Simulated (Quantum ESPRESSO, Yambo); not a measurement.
# WO3 (Pm-3m): G0W0 with and without spin-orbit coupling, part 2 of 2

Is the spin-orbit change of the gap of WO3 (Pm-3m) the same in DFT and in GW?

Quantum ESPRESSO 7.5 and Yambo 5.3.0; PBEsol and many-body steps on it, plane waves. Known limits of the many-body steps: not at the basis limit; no spin-orbit coupling in some runs; coarse k mesh.

So far. Step 4 (Scalar-relativistic): The gap on the mesh goes from 0.59 eV to 1.44 eV, a correction of +0.85 eV. Step 5 (Empty states on the mesh, 4×4×4 mesh, 166 bands): On this mesh the gap is 0.403 eV.

## 6. Conversion and set-up

This step: Yambo 5.3.0; conversion and set-up on PBEsol with spin-orbit coupling, plane waves, norm-conserving pseudopotentials.

Command:

```
(cd o/x.save; p2y > p2y.log; mv SAVE ../..); yambo > setup.log
```

What it wrote:

```text
 Yambo, version 5.3.0

 [02] CORE Variables Setup
 =========================

  [02.01] Unit cells
  ==================

  Cell kind             :  CUB
  Atoms in the cell     :  W  O
  number of W  atoms    :  1
  number of O  atoms    :  3

  List of atomic masses
  Mass of W     :  183.8400
  Mass of O     :  15.99900

  List of atomic coordinates    : [cc]
  W1       :  0.000000  0.000000  0.000000  order 1
  O1       :  0.000000  0.000000  3.596342  order 2
  O2       :  0.000000  3.596342  0.000000  order 3
  O3       :  3.596342  0.000000  0.000000  order 4

[...]
IBZ Q-points                                      :  10
 BZ  Q-points                                      :   64

 K/Q-points units:
 rlu = crystal or reduced units; cc = cartesian coordinates; iku = interal k-units

 Q [ 1]         [rlu]:  0.000000  0.000000  0.000000
 Q [ 2]         [rlu]:  0.000000  0.000000  0.250000
 Q [ 3]         [rlu]:  0.000000  0.000000 -0.500000
[...]
Q [ 8]         [rlu]:  0.250000  0.250000 -0.500000
 Q [ 9]         [rlu]:  0.250000 -0.500000 -0.500000
 Q [10]         [rlu]: -0.500000 -0.500000 -0.500000

  [03.01] X indexes
  =================

   [03.01.01] Sigma indexes
   ========================

 [06] Game Over & Game summary
```

## 7. With spin-orbit coupling

This step: G0W0 on PBEsol with spin-orbit coupling, plane waves, norm-conserving pseudopotentials.

Input file gw4.in:

```
HF_and_locXC
gw0
dyson
ppa
em1d
rim_cut
RandQpts= 1000000
RandGvec= 1 RL
EXXRLvcs= 72 Ry
VXCRLvcs= 288 Ry
Chimod= "HARTREE"
% BndsRnXp
 1 | 166 |
%
NGsBlkXp= 8.5 Ry
% LongDrXp
 1 | 1 | 1 |
%
% GbndRnge
 1 | 166 |
%
DysSolver= "n"
ExtendOut
PPAPntXp= 27.21138 eV
% QPkrange
 10 | 10 | 29 | 36 |
 1 | 1 | 29 | 36 |
%
```

Command:

```
OMP_NUM_THREADS=1 mpirun -n 4 yambo -F gw4.in -J gw4 -C gw4 > gw4.log
```

What it wrote:

```text
 Yambo, version 5.3.0

 [02] CORE Variables Setup
 =========================

  [... cell, symmetries and grids as in the set-up ...]

  [02.05] Energies & Occupations
  ==============================

  [X] === General ===
  [X] Electronic Temperature                        :  0.000000  0.000000 [eV K]
  [X] Bosonic    Temperature                        :  0.000000  0.000000 [eV K]
  [X] Finite Temperature mode                       : no
  [X] El. density                                   :  0.58033E+24 [cm-3]
  [X] Fermi Level                                   :  5.937106 [eV]

  [X] === Gaps and Widths ===
  [X] Conduction Band Min                           :  0.403187 [eV]
  [X] Valence Band Max                              :  0.000000 [eV]
  [X] Filled Bands                                  :   32
  [X] Empty Bands                                   :   33  166
  [X] Direct Gap                                    :  1.395195 [eV]
  [X] Direct Gap localized at k                     :  1
  [X] Indirect Gap                                  :  0.403187 [eV]
  [X] Indirect Gap between kpts                     :  10   1
  [X] Last valence band width                       :  1.040518 [eV]
  [X] 1st conduction band width                     :  4.938744 [eV]

 [03] Transferred momenta grid and indexing
 ==========================================

 IBZ Q-points                                      :  10
 BZ  Q-points                                      :   64

 K/Q-points units:
 rlu = crystal or reduced units; cc = cartesian coordinates; iku = interal k-units

 Q [ 1]         [rlu]:  0.000000  0.000000  0.000000
 Q [ 2]         [rlu]:  0.000000  0.000000  0.250000
 Q [ 3]         [rlu]:  0.000000  0.000000 -0.500000
[...]
[Hartree-Fock] Fermi Level                        :  5.937106 [eV]

  [Hartree-Fock] === Gaps and Widths ===
  [Hartree-Fock] Conduction Band Min                :  0.590819 [eV]
  [Hartree-Fock] Valence Band Max                   : -0.012105 [eV]
  [Hartree-Fock] Filled Bands                       :   32
  [Hartree-Fock] Empty Bands                        :   33  166
  [Hartree-Fock] Direct Gap                         :  1.631337 [eV]
  [Hartree-Fock] Direct Gap localized at k          :  2
  [Hartree-Fock] Indirect Gap                       :  0.602924 [eV]
  [Hartree-Fock] Indirect Gap between kpts          :   9   2
  [Hartree-Fock] Last valence band width            :  5.698138 [eV]
  [Hartree-Fock] 1st conduction band width          :  11.58964 [eV]

 [08] Dyson equation: Newton solver
 ==================================

  [08.01] G0W0 (W PPA)
  ====================

  [  GW  ] Bands range     :    1  166
  [GW/PPA] G damping       :  0.100000 [eV]

  QP @ state[ 1 ] K range:  1  1
  QP @ state[ 1 ] b range:   29   36
  QP @ state[ 2 ] K range:  10  10
  QP @ state[ 2 ] b range:   29   36

   Sc/G bands                                       :    1  166
   Sc/G damping                                     :  0.100000 ev
   Sc bands terminator                              : no
   Sx RL components                                 :   3911

   QP @ state[ 1 ] K range                          :  1  1
   QP @ state[ 1 ] b range                          :   29   36
   QP @ state[ 2 ] K range                          :  10  10
   QP @ state[ 2 ] b range                          :   29   36
   GF energies kind                                 : Perdew, Burke & Ernzerhof SOL(X)+Perdew, Burke & Ernzerhof SOL(C)
   GF WF`s kind                                     : Perdew, Burke & Ernzerhof SOL(X)+Perdew, Burke & Ernzerhof SOL(C)
   Xs energies kind                                 : Perdew, Burke & Ernzerhof SOL(X)+Perdew, Burke & Ernzerhof SOL(C)
   Xs WF`s kind                                     : Perdew, Burke & Ernzerhof SOL(X)+Perdew, Burke & Ernzerhof SOL(C)

 [11] Game Over & Game summary
```

Numbers from this step:

| Property | Result |
| --- | --- |
| G0W0 gap on the points computed | 1.259 eV |
| starting gap on the mesh | 0.4032 eV |
| k of the valence top | -0.5, -0.5, -0.5 |
| k of the conduction bottom | 0, 0, 0 |
| least direct G0W0 gap on the computed points | 2.338 eV |
| Z at the valence top | 0.7486 |
| Z at the conduction bottom | 0.8058 |

Against G0W0 in Yambo (4×4×4 mesh, 83 bands, screening to 115.6 eV, Godby-Needs plasmon pole), the gap moves by −0.181 eV.

## 8. Side by side

| run | mesh | bands | screening cutoff (eV) | DFT gap (eV) | gap on the mesh (eV) | direct (eV) |
| --- | --- | --- | --- | --- | --- | --- |
| scalar-relativistic | 4×4×4 | 83 | 115.6 | 0.585 | 1.440 | 2.593 |
| with spin-orbit coupling | 4×4×4 | 166 | 115.6 | 0.403 | 1.259 | 2.338 |

## 9. Results

| Item | Value |
| --- | --- |
| scalar-relativistic | 1.440 eV |
| with spin-orbit coupling | 1.259 eV |
| known limits | not at the basis limit; no spin-orbit coupling in some runs; coarse k mesh |

What this shows: With spin-orbit coupling: −0.181 eV against scalar-relativistic, −0.182 eV of it in the start. Bands and cutoff are finite, so the gap is not at the basis limit. The miss can reach some tenths of an eV and take either sign; the mesh is an error of its own. In the G0W0 runs levels were corrected at 2 k points alone, so a gap called «on the mesh» is the least over those, and an edge elsewhere would be missed. The 4×4×4 mesh is coarse for this cell, which bears on the long-range parts of exchange and screening.

[Paths, hosts, dates, memory and timing lines, banners, echoed tables and standing remarks are left out of the program output.]

[Logs are printed without paths, hosts, clocks, repeated set-up lines and the standing remarks that a program may print on its own settings, such as how far it seeks lower states.]

[Runs of the session that timed out or met a known fault of the program may be left out.]

[Hosts, paths, dates, database ids (printed as entryN), source tags and the programs' standing remarks are cut or masked in the printed files.]
